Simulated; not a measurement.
# The vacancy V_B in BP (F-43m) at charge +1

Aim: the structure, spin and electronic states of V_B in BP (F-43m) with charge +1. The model is a cell of 54 host atoms with 1 B taken out.

Method: plane-wave PAW DFT, r2SCAN; relaxation and single points of a defect supercell at fixed charge in a uniform background.

### 1. The starting structure

The cell holds 53 atoms: 26 B and 27 P. Its edges and angles: a = 9.479 Å, b = 9.479 Å, c = 9.479 Å, α = 60.0°, β = 60.0°, γ = 60.0°. It derives from BP (space group F-43m). Nearest the centre at fractional (0.667, 0.333, 0.667): P22 at 1.93 Å, P40 at 1.93 Å, P28 at 1.93 Å, P24 at 1.93 Å, B41 at 3.16 Å, B37 at 3.16 Å, B35 at 3.16 Å, B43 at 3.16 Å. The cell carries charge +1.

As a file:

```xyz
53
Lattice="0.0000 6.7025 6.7025 6.7025 0.0000 6.7025 6.7025 6.7025 0.0000" Properties=species:S:1:pos:R:3 pbc="T T T"
B     0.0000    0.0000    0.0000
P     3.3512    3.3512    3.3512
B     2.2342    2.2342    0.0000
P     5.5854    5.5854    3.3512
B     4.4683    4.4683    0.0000
P     7.8196    7.8196    3.3512
B     2.2342    0.0000    2.2342
P     5.5854    3.3512    5.5854
B     4.4683    2.2342    2.2342
P     7.8196    5.5854    5.5854
B     6.7025    4.4683    2.2342
P    10.0537    7.8196    5.5854
B     4.4683    0.0000    4.4683
P     7.8196    3.3512    7.8196
B     6.7025    2.2342    4.4683
P    10.0537    5.5854    7.8196
B     8.9367    4.4683    4.4683
P    12.2879    7.8196    7.8196
B     0.0000    2.2342    2.2342
P     3.3512    5.5854    5.5854
B     2.2342    4.4683    2.2342
P     5.5854    7.8196    5.5854
B     4.4683    6.7025    2.2342
P     7.8196   10.0537    5.5854
B     2.2342    2.2342    4.4683
P     5.5854    5.5854    7.8196
B     4.4683    4.4683    4.4683
P     7.8196    7.8196    7.8196
B     6.7025    6.7025    4.4683
P    10.0537   10.0537    7.8196
B     4.4683    2.2342    6.7025
P     7.8196    5.5854   10.0537
B     6.7025    4.4683    6.7025
P    10.0537    7.8196   10.0537
B     8.9367    6.7025    6.7025
P    12.2879   10.0537   10.0537
B     0.0000    4.4683    4.4683
P     3.3512    7.8196    7.8196
B     2.2342    6.7025    4.4683
P     5.5854   10.0537    7.8196
B     4.4683    8.9367    4.4683
P     7.8196   12.2879    7.8196
B     2.2342    4.4683    6.7025
P     5.5854    7.8196   10.0537
B     4.4683    6.7025    6.7025
P     7.8196   10.0537   10.0537
P    10.0537   12.2879   10.0537
B     4.4683    4.4683    8.9367
P     7.8196    7.8196   12.2879
B     6.7025    6.7025    8.9367
P    10.0537   10.0537   12.2879
B     8.9367    8.9367    8.9367
P    12.2879   12.2879   12.2879
```

Known beforehand: the electronic dielectric constant, 9.31, and the static one, 9.42, computed on the host (DFPT, PBEsol, on the r2SCAN cell), and a cell off the functional's own equilibrium shifts the ionic part.

The relaxed host is scaled by −1.5 % along all axes; the dielectric constants are those of the unstrained host.

The cell's shortest repeat is 9.5 Å.

The total moment is held at 2 μB.

### 2. Relaxation, r2SCAN

Each atom starts 0.05 Å or so off its site in a random direction: a symmetric start keeps its symmetry, and would miss off-centre moves and Jahn–Teller distortions. Forces are taken on a 2×2×2 shifted mesh. The cell holds 1 electron fewer than the neutral one, with a uniform background that keeps it neutral on the whole. The moment is locked at 2 μB to get this spin state; other moments, where tried, are runs of their own.

Contents of qp1_M2.relax/input.yaml:

```yaml
crystal:
  lattice:
    - [0.0, 2.23416263, 2.23416263]
    - [2.23416263, 0.0, 2.23416263]
    - [2.23416263, 2.23416263, 0.0]
  atoms:
    - { symbol: B, position: [0.0, 0.0, 0.0] }
    - { symbol: P, position: [0.75, 0.75, 0.75] }
  supercell: [3, 3, 3]
  defects: [{ vacancy: 46 }]
total_charge: 1
basis:
  ecutwfc: 500
  xc_grid: 2
hamiltonian:
  xc: r2scan
  pseudopotentials: { kind: paw, paw: { folder: soft_1 } }
kpoints:
  mp_grid: { grid: [2, 2, 2], shift: [0.5, 0.5, 0.5] }
magnetization:
  spin_polarized: true
  initial_magnetization: 2
  spin_locking: { lock_magnetization: hard }
scf:
  occupations: { method: fixed }
  max_iter: 80
output:
  forces: true
  charged_corrections: { epsilon: 9.31, static_epsilon: 9.42 }
relax:
  f_tol: 0.02
  max_steps: 80
  random_displacement: { amplitude: 0.05, seed: 8805 }
checkpoint:
  write: "../qp1_M2.relax.run"
  compress: false
  write_wavefunctions: true
  write_every: 100000
```

Launch:

```sh
> dft run input.yaml --threads 8 --pin off --max-ram 15073MiB --backend cpu --events-out ev --progress --plain --runs-dir out
```

Numbers of over 12 decimals in the logs are rounded to 6 here.

The program printed:

```text
[... repeated set-up lines and file paths are left out, and long positions are rounded to six places ...]
Warning: This run holds its total moment fixed (magnetization.spin_locking.lock_magnetization: hard) and mixes its density by anderson or broyden (scf.mixing.algorithm, typed or taken by auto). [...]
Engine: dft, x86_64-unknown-linux-gnu
Pseudopotentials: kind: paw
Pseudopotential: B, paw, valence charge 3, recommended cutoff 500 eV (meta_gga), soft_1/B.paw
Pseudopotential: P, paw, valence charge 5, recommended cutoff 500 eV (meta_gga), soft_1/P.paw
Functional definition: r2SCAN
  parameter k0 = 0.174
  parameter k1 = 0.065
  parameter a1 = 4.9479
  exchange = r2scan_x(k0 = k0, k1 = k1, a1 = a1)
  correlation = r2scan_c
Crystal: 53 atoms, lattice volume = 602.196 Å³
Basis set: ecut = 500 eV, 15353 PW (Γ), exchange–correlation on 144×144×144 points (8 copies of the dense FFT grid, shifted against one another)
Bands: 160, of which v1, the nominal top of the filled ones, is band 106 counted from 1 (105 counted from 0)
Symmetry: 1 space group operations
k-points: 4 of 8 (time reversal used)
Non-local potential: B, projectors of the file, l = 0: 2, l = 1: 2, l = 2: 1
Non-local potential: P, projectors of the file, l = 0: 2, l = 1: 2, l = 2: 1
PAW form: soft (Blöchl's): semilocal exchange-correlation on the pseudo side does not see the compensation charge
PAW frozen core: B, regenerated for the run's functional (the file was generated under x = pbe(κ = 0.804, μ = 0.219515), c = pbe(β = 0.066725))
PAW frozen core: P, regenerated for the run's functional (the file was generated under x = pbe(κ = 0.804, μ = 0.219515), c = pbe(β = 0.066725))
PAW one-centre angular grid: B, 302 points (default); XC on 223 of its mesh's 2233 points in the sphere
PAW one-centre angular grid: P, 302 points (default); XC on 160 Gauss nodes
Initial density: superposition of atomic densities (chi_scale 0.1, normalization cell)
Starting moments: Σ|m| = 2 μB on 53 of 53 sites
Initial wavefunctions: pseudopotential atomic-orbital guess
Functional: x = r2scan, c = r2scan; τ floored in thin density (d = 2e-4 eV/Å³)
SCF iter   1: F=—  HF=-24608.940576 eV  |F-HF|=—  |Δ(HF+E_count)|=         —  Δρ=4.65e-2 (↑4.51e-2 ↓4.65e-2)  dr2=5.73e1  dr2_τ=1.56e0  dr2_m=1.27e-1  M=2.000 μB ∫|m|=2.002 μB  β_m=1.20  ethr=3.10e-3  ⟨swp⟩=5.4  Hψ=4568  notcnv=0  defer=406
preconditioner: auto → Resta (q_TF=auto, 2.293 Å⁻¹)  ε∞=4.4  [insulator: Δε(μ)=0.066 eV  Ē_g=11.875 eV  n_scr=112 (ndim 8)  ℏωp=22.0 eV  f_vac=0.000  ε∞_Penn≈4.4]
spin=Collinear: Resta preconditioning applied to the charge; magnetization (m = ρ↑ − ρ↓) channel mixes plain (no charge-response kernel on spin).
SCF iter   2: F=—  HF=-24601.270564 eV  |F-HF|=—  |Δ(HF+E_count)|=    7.67e0  Δρ=3.13e-2 (↑3.11e-2 ↓3.13e-2)  dr2=2.49e1  dr2_τ=5.24e-2  dr2_m=2.50e-3  M=2.000 μB ∫|m|=2.096 μB  β_m=1.20  ethr=3.10e-3  ⟨swp⟩=2.8  Hψ=2199  notcnv=0  defer=412  κ⁻¹=1.0e0(r=1)
SCF iter   3: F=—  HF=-24597.313629 eV  |F-HF|=—  |Δ(HF+E_count)|=    3.96e0  Δρ=1.09e-2 (↑1.09e-2 ↓1.09e-2)  dr2=2.80e0  dr2_τ=1.09e-2  dr2_m=2.74e-3  M=2.000 μB ∫|m|=2.233 μB  β_m=1.20  ethr=3.10e-3  ⟨swp⟩=3.0  Hψ=2004  notcnv=0  defer=413  κ⁻¹=5.9e-2(r=2)
SCF iter   4: F=—  HF=-24597.208164 eV  |F-HF|=—  |Δ(HF+E_count)|=   1.05e-1  Δρ=6.04e-3 (↑5.99e-3 ↓6.04e-3)  dr2=9.82e-1  dr2_τ=3.07e-3  dr2_m=3.31e-4  M=2.000 μB ∫|m|=2.220 μB  β_m=1.20  ethr=1.32e-3  ⟨swp⟩=2.0  Hψ=921  notcnv=0  defer=412  κ⁻¹=9.7e-3(r=3)
SCF iter   5: F=—  HF=-24597.188563 eV  |F-HF|=—  |Δ(HF+E_count)|=   1.96e-2  Δρ=1.46e-3 (↑1.44e-3 ↓1.46e-3)  dr2=8.87e-2  dr2_τ=4.94e-4  dr2_m=4.56e-4  M=2.000 μB ∫|m|=2.147 μB  β_m=1.20  ethr=4.63e-4  ⟨swp⟩=4.0  Hψ=2042  notcnv=0  defer=413  κ⁻¹=2.7e-4(r=4)
SCF iter   6: F=—  HF=-24597.185415 eV  |F-HF|=—  |Δ(HF+E_count)|=   3.15e-3  Δρ=1.08e-3 (↑1.08e-3 ↓1.07e-3)  dr2=2.78e-2  dr2_τ=1.36e-4  dr2_m=3.16e-5  M=2.000 μB ∫|m|=2.164 μB  β_m=1.20  ethr=4.18e-5  ⟨swp⟩=3.0  Hψ=1336  notcnv=0  defer=416  κ⁻¹=2.7e-4(r=5)
SCF iter   7: F=—  HF=-24597.190417 eV  |F-HF|=—  |Δ(HF+E_count)|=   5.00e-3  Δρ=4.05e-4 (↑4.05e-4 ↓4.04e-4)  dr2=2.40e-3  dr2_τ=5.41e-5  dr2_m=1.97e-5  M=2.000 μB ∫|m|=2.165 μB  β_m=1.20  ethr=1.31e-5  ⟨swp⟩=3.1  Hψ=1820  notcnv=0  defer=416  κ⁻¹=2.4e-5(r=6)
SCF iter   8: F=—  HF=-24597.191084 eV  |F-HF|=—  |Δ(HF+E_count)|=   6.67e-4  Δρ=2.60e-4 (↑2.56e-4 ↓2.60e-4)  dr2=7.42e-4  dr2_τ=2.08e-5  dr2_m=2.93e-6  M=2.000 μB ∫|m|=2.163 μB  β_m=1.20  ethr=1.13e-6  ⟨swp⟩=2.0  Hψ=1600  notcnv=0  defer=416  κ⁻¹=1.1e-5(r=7)
SCF iter   9: F=—  HF=-24597.191632 eV  |F-HF|=—  |Δ(HF+E_count)|=   5.48e-4  Δρ=5.13e-5 (↑5.13e-5 ↓5.07e-5)  dr2=4.62e-5  dr2_τ=4.09e-7  dr2_m=1.26e-6  M=2.000 μB ∫|m|=2.163 μB  β_m=1.20  ethr=3.50e-7  ⟨swp⟩=2.4  Hψ=1644  notcnv=0  defer=416  κ⁻¹=1.0e-6(r=8)
SCF iter  10: F=—  HF=-24597.191657 eV  |F-HF|=—  |Δ(HF+E_count)|=   2.45e-5  Δρ=1.82e-5 (↑1.82e-5 ↓1.75e-5)  dr2=6.90e-6  dr2_τ=1.40e-7  dr2_m=1.16e-7  M=2.000 μB ∫|m|=2.163 μB  β_m=1.20  ethr=4.72e-9  ⟨swp⟩=5.0  Hψ=3839  notcnv=0  κ⁻¹=4.7e-7(r=8)
SCF iter  11: F=-24597.191656 eV  HF=-24597.191656 eV  |F-HF|=4.53e-7  |Δ(HF+E_count)|=   4.70e-7  Δρ=8.82e-6 (↑8.82e-6 ↓8.02e-6)  dr2=1.13e-6  dr2_τ=5.08e-8  dr2_m=3.34e-8  M=2.000 μB ∫|m|=2.163 μB  ethr=3.25e-9  ⟨swp⟩=4.0  Hψ=3022  notcnv=0
SCF 1 converged in 11 iterations: F = -24597.191656 eV  dr2 = 1.13e-6
  greatest PAW one-centre occupation: 0.796 electrons in one spin orbital (limit 2), on the P atom at site 21 (counted from 0), in its partial waves of l = 0
relax step   1: F+E_penalty+E_count = -24597.19165570 eV  Δ(F+E_penalty+E_count) = +0.000e0 eV  max|allowed force component| = 1.687e0 eV/Å  Δτ_max = 0.0000 Å  (11 SCF iters, dr2 threshold 1.00e-5 eV, accepted)
[... the SCF cycles and remarks between the steps are left out from here to the last step ...]
relax step   2: F+E_penalty+E_count = -24598.37970174 eV  Δ(F+E_penalty+E_count) = -1.188e0 eV  max|allowed force component| = 8.855e-1 eV/Å  Δτ_max = 0.0565 Å  (7 SCF iters, dr2 threshold 1.00e-4 eV, accepted)
relax step   3: F+E_penalty+E_count = -24598.74473561 eV  Δ(F+E_penalty+E_count) = -3.650e-1 eV  max|allowed force component| = 8.322e-2 eV/Å  Δτ_max = 0.0399 Å  (7 SCF iters, dr2 threshold 4.90e-5 eV, accepted)
relax step   4: F+E_penalty+E_count = -24598.74260010 eV  Δ(F+E_penalty+E_count) = +2.136e-3 eV  max|allowed force component| = 1.260e-1 eV/Å  Δτ_max = 0.0165 Å  (9 SCF iters, dr2 threshold 4.33e-7 eV, rejected (line search))
relax step   5: F+E_penalty+E_count = -24598.74670488 eV  Δ(F+E_penalty+E_count) = -1.969e-3 eV  max|allowed force component| = 2.158e-2 eV/Å  Δτ_max = 0.0082 Å  (9 SCF iters, accepted)
SCF iter   1: F=—  HF=-24598.746996 eV  |F-HF|=—  |Δ(HF+E_count)|=         —  Δρ=1.08e-4 (↑1.03e-4 ↓1.08e-4)  dr2=1.94e-4  dr2_τ=2.85e-5  dr2_m=1.07e-5  M=2.000 μB ∫|m|=2.138 μB  β_m=1.20  ethr=1.97e-6  ⟨swp⟩=5.0  Hψ=2572  notcnv=0  defer=416
SCF iter   2: F=—  HF=-24598.747151 eV  |F-HF|=—  |Δ(HF+E_count)|=   1.56e-4  Δρ=7.20e-5 (↑7.18e-5 ↓7.20e-5)  dr2=9.26e-5  dr2_τ=2.21e-7  dr2_m=4.27e-7  M=2.000 μB ∫|m|=2.138 μB  β_m=1.20  ethr=9.15e-8  ⟨swp⟩=2.8  Hψ=2085  notcnv=0  defer=415  κ⁻¹=1.0e0(r=1)
SCF iter   3: F=—  HF=-24598.746953 eV  |F-HF|=—  |Δ(HF+E_count)|=   1.98e-4  Δρ=4.04e-5 (↑4.03e-5 ↓4.04e-5)  dr2=2.34e-5  dr2_τ=7.38e-8  dr2_m=7.09e-8  M=2.000 μB ∫|m|=2.139 μB  β_m=1.20  ethr=4.37e-8  ⟨swp⟩=2.2  Hψ=1524  notcnv=0  defer=414  κ⁻¹=2.2e-1(r=2)
SCF iter   4: F=—  HF=-24598.746956 eV  |F-HF|=—  |Δ(HF+E_count)|=   2.77e-6  Δρ=1.45e-5 (↑1.45e-5 ↓1.45e-5)  dr2=3.14e-6  dr2_τ=9.78e-9  dr2_m=4.16e-8  M=2.000 μB ∫|m|=2.139 μB  β_m=1.20  ethr=1.10e-8  ⟨swp⟩=2.1  Hψ=1610  notcnv=0  defer=414  κ⁻¹=1.3e-2(r=3)
SCF iter   5: F=—  HF=-24598.746957 eV  |F-HF|=—  |Δ(HF+E_count)|=   1.04e-6  Δρ=5.64e-6 (↑5.64e-6 ↓5.45e-6)  dr2=4.55e-7  dr2_τ=3.45e-9  dr2_m=1.39e-8  M=2.000 μB ∫|m|=2.139 μB  β_m=1.20  ethr=1.48e-9  ⟨swp⟩=2.5  Hψ=1663  notcnv=0  defer=414  κ⁻¹=4.5e-3(r=4)
SCF iter   6: F=—  HF=-24598.746957 eV  |F-HF|=—  |Δ(HF+E_count)|=   2.05e-7  Δρ=2.34e-6 (↑2.34e-6 ↓2.22e-6)  dr2=1.01e-7  dr2_τ=4.32e-10  dr2_m=2.48e-9  M=2.000 μB ∫|m|=2.139 μB  β_m=1.20  ethr=2.15e-10  ⟨swp⟩=2.5  Hψ=1794  notcnv=0  defer=414  κ⁻¹=6.3e-4(r=5)
SCF iter   7: F=-24598.746957 eV  HF=-24598.746957 eV  |F-HF|=1.04e-8  |Δ(HF+E_count)|=   4.19e-8  Δρ=9.97e-7 (↑9.51e-7 ↓9.97e-7)  dr2=1.77e-8  dr2_τ=1.00e-10  dr2_m=2.94e-10  M=2.000 μB ∫|m|=2.139 μB  ethr=4.72e-11  ⟨swp⟩=4.9  Hψ=3549  notcnv=0
SCF 6 converged in 7 iterations: F = -24598.746957 eV  dr2 = 1.77e-8
relax step   6: F+E_penalty+E_count = -24598.74695689 eV  Δ(F+E_penalty+E_count) = -2.520e-4 eV  max|allowed force component| = 6.012e-3 eV/Å  Δτ_max = 0.0058 Å  (7 SCF iters, accepted)
NSCF: frozen V_eff on 4 k-points
the band table was solved once a step of the walk had ended and its energy, with any forces and stress, was formed, with the checks that follow a solve (7964 applications of the Hamiltonian). They found nothing against the state; [...]
iter 1 solved again at ethr=8.36e-12 eV; its pass at ethr=3.10e-3 eV (dr2=1.77e-8 eV) is discarded
SCF iter   1: F=—  HF=-24598.746957 eV  |F-HF|=—  |Δ(HF+E_count)|=         —  Δρ=9.97e-7 (↑9.50e-7 ↓9.97e-7)  dr2=1.77e-8  dr2_τ=1.00e-10  dr2_m=2.94e-10  M=2.000 μB ∫|m|=2.139 μB  β_m=1.20  ethr=8.36e-12  ⟨swp⟩=1.0  Hψ=3552  notcnv=0
SCF iter   2: F=-24598.746957 eV  HF=-24598.746957 eV  |F-HF|=6.21e-9  |Δ(HF+E_count)|=   7.76e-9  Δρ=7.34e-7 (↑7.11e-7 ↓7.34e-7)  dr2=9.76e-9  dr2_τ=3.82e-11  dr2_m=2.05e-11  M=2.000 μB ∫|m|=2.139 μB  ethr=8.35e-12  ⟨swp⟩=3.4  Hψ=2582  notcnv=0
SCF 7 converged in 2 iterations: F = -24598.746957 eV  dr2 = 9.76e-9
NSCF: frozen V_eff on 4 k-points
the band table was solved once a step of the walk had ended and its energy, with any forces and stress, was formed, with the checks that follow a solve (4837 applications of the Hamiltonian). They found nothing against the state; [...]
SCF converged after 2 iterations
Stability not checked: this state was not tested for a lower state beside it, because the mixer in use, unlike msr1, does not test its closes by its own steps (another_mixer; see scf.mixing.algorithm and scf.lower_state_search)
Magnetization: 2.0000 μB (107.0000 up, 105.0000 down)
Absolute magnetization: 2.1424 μB (∫|ρ↑−ρ↓|, with the PAW one-centre terms)
Spin contamination: 0.0358 ħ² per cell (⟨S²⟩ above its minimum at these occupations)
Per-site moments (μB) at R_I (Å): [(0.0012446, 0.796230), (0.014283, 0.794972), (0.000937628, 0.796517), [... 50 left out ...]
Free energy (F): -24598.746957 eV
Harris-Foulkes:  -24598.746957 eV  (|F-HF|=6.21e-9)
Internal energy: -24598.746957 eV  (E = F + TS)
E sigma→0 (E₀):  -24598.746957 eV
Fermi energy:    9.685041 (↑ 10.073626, ↓ 9.118625) eV
--- Per-component energies (eV) ---
  E_band       = 563.892450
  E_kinetic    = 3241.102088
  E_local      = -1612.158945  (includes V_loc(G=0)·N_el)
  E_nonlocal   = 1045.487905
  E_hartree    = 470.516302
  E_xc         = -2713.108539
  E_vxc        = -2907.807282  (∫ρ·V_xc dr)
  E_paw        = -17354.604858  (= ΣΔE_a)
  E_vpaw       = -275.658328  (= ΣTr[D̂ρ^β])
  E_aug_tail   = 0.000007  (compensation charges beyond the density's cutoff)
  E_vtau       = 131.894586  (kinetic-family band-sum trace: ∫τ·v_τ [+ j·A + Jᵃ·Aᵃ] dr)
  E_ewald      = -7673.048680
  E_core_change = -2.932238  (= ΣΔE_core)
  E_smearing   = -0.000000  (= −TS)
  E_closure    = 0.000000  (closes the sum)
  E_deformation_potential = 16.774500  (in the stress; not in F)
  Σ components = -24598.746957   (vs F -24598.746957, Δ=0.00e0)
--- Forces (eV/Å), atoms counted from 1 ---
  atom   1  B     -0.00005030     0.00031635     0.00027260
  atom   2  P      0.00070501     0.00188315    -0.00149172
  [... 2 atoms left out ...]
  atom   5  B      0.00086131     0.00004956     0.00311688
  [... 5 atoms left out ...]
  atom  11  B      0.00170011    -0.00041658    -0.00180319
  [... 10 atoms left out ...]
  atom  22  P      0.00356441    -0.00196595     0.00604905
  [... 1 atom left out ...]
  atom  24  P      0.00167421    -0.00268206     0.00082284
  atom  25  B     -0.00136258     0.00013118     0.00129815
  [... 2 atoms left out ...]
  atom  28  P     -0.00184228    -0.00097888    -0.00116144
  [... 6 atoms left out ...]
  atom  35  B     -0.00146956     0.00079534     0.00214325
  [... 4 atoms left out ...]
  atom  40  P     -0.00249742    -0.00241403    -0.00069978
  [... 2 atoms left out ...]
  atom  43  B      0.00089002     0.00076970    -0.00008336
  [... 8 atoms left out ...]
  atom  52  B     -0.00131803     0.00423672    -0.00155588
  [... 1 atom left out ...]
  max |Σ_I F_I| component: 2.76e-3 eV/Å
--- Charged-cell corrections in eV (Makov–Payne, q = +1.000 e, ε = 9.420) ---
  F (periodic)     = -24598.746957  (uncorrected; the corrections below are reported, never added to it)
  E_corr1          = +0.261415  (monopole, q²α_M/2εL)
  F Makov-Payne    = -24598.485542  (F + E_corr1; no measured alignment; for a localised charge, not one spread in a band: unchecked)
  no potential alignment in this run, which stands beside a crystal: run the host's input off dft write-host-input, and read the two finished runs by dft place-levels (neither reads a slab, a wire or a sheet, whose cell leaves a vacuum)
--- Band table (eV; the first three rows and the last of 8) ---
  k-point 0 ↑: bands = ["-6.8452", "-5.7837", "-5.1284", "-5.1262", [... 152 left out ...] "16.0173", "16.0224", "16.0599", "16.3786"]
  k-point 1 ↑: bands = ["-6.4917", "-6.1312", "-5.7681", "-5.4600", [... 152 left out ...] "16.1432", "16.1606", "16.2347", "16.3676"]
  [... further k-points left out ...]
--- Relaxed structure (6 steps of the walk, 5 accepted, 0 SCFs on fresh bases) ---
  F+E_penalty+E_count = -24598.74695689 eV   max|allowed force component| = 6.012e-3 eV/Å
  atoms:
    - { symbol: B, position: [-0.000704, 0.000400, 0.000930] }
    - { symbol: P, position: [0.250235, 0.249332, 0.251585] }
    [... 2 atoms left out ...]
    - { symbol: B, position: [-0.004264, 0.001035, 0.668970] }
    [... 5 atoms left out ...]
    - { symbol: B, position: [-0.002861, 0.334684, 0.668603] }
    [... 10 atoms left out ...]
    - { symbol: P, position: [0.581921, 0.249375, 0.583335] }
    [... 1 atom left out ...]
    - { symbol: P, position: [0.582777, 0.248574, 0.921529] }
    - { symbol: B, position: [0.333234, 0.334792, -0.002322] }
    [... 2 atoms left out ...]
    - { symbol: P, position: [0.582237, 0.587885, 0.582631] }
    [... 6 atoms left out ...]
    - { symbol: B, position: [0.332789, 0.664456, 0.668504] }
    [... 4 atoms left out ...]
    - { symbol: P, position: [0.920000, 0.249331, 0.583884] }
    [... 2 atoms left out ...]
    - { symbol: B, position: [0.666870, 0.334406, -0.000930] }
    [... 8 atoms left out ...]
    - { symbol: B, position: [0.666697, 0.665466, 0.668168] }
    [... 1 atom left out ...]
```

Elapsed: 2.9 min, on 8 threads of Intel Xeon Platinum 8375C at 2.90GHz (Ice Lake), shared host; peak memory 5.2 GiB.

The steps of the relaxation:

```
step  energy less that of the first step (eV)  largest force component (eV/Å)
   1                                   0.0000                          1.6866
   2                                  -1.1880                          0.8855
   3                                  -1.5531                          0.0832
   4                                  -1.5509                          0.1260
   5                                  -1.5550                          0.0216
   6                                  -1.5553                          0.0060
```

Relaxation step 4 was tried and not accepted.

The atoms that moved most (Å, from the sites as typed, ahead of the random displacement, the mean shift of all atoms taken out):

```csv
atom,dx,dy,dz,length
P28,0.018,-0.013,0.026,0.034
P24,0.016,0.028,-0.010,0.034
P40,-0.008,0.025,0.021,0.034
B9,0.017,-0.019,-0.016,0.030
B5,0.015,-0.014,-0.019,0.028
B25,-0.013,-0.017,0.012,0.025
B35,-0.010,0.008,-0.016,0.020
B37,-0.016,-0.008,0.008,0.019
```

The largest force component ends at 0.0060 eV/Å, within the tolerance of 0.02 eV/Å. The energy fell by 1.56 eV, counted from the randomly displaced start.

The atoms nearest to the centre after the run:

| atom | distance (Å) |
| --- | --- |
| P22 | 1.951 |
| P40 | 1.961 |
| P28 | 1.970 |
| P24 | 1.973 |
| B9 | 3.129 |
| B5 | 3.135 |
| B11 | 3.148 |
| B50 | 3.148 |
| B25 | 3.149 |
| B37 | 3.151 |
| B45 | 3.152 |
| B35 | 3.152 |
| B41 | 3.154 |
| B52 | 3.155 |
| B43 | 3.157 |
| B29 | 3.159 |

[end of part 1 of 2]

[Logs are printed without paths, hosts, clocks, repeated set-up lines and the standing remarks that a program may print on its own settings, such as how far it seeks lower states.]

[Hosts, paths, dates, database ids (printed as entryN), source tags and the programs' standing remarks are cut or masked in the printed files.]

[A defect's name tells the site on which it was built; relaxed atoms can leave that site.]

[For some hosts the program warned that the k-mesh of the response run may be too coarse for force constants and the static dielectric constant; such warnings are not shown here.]
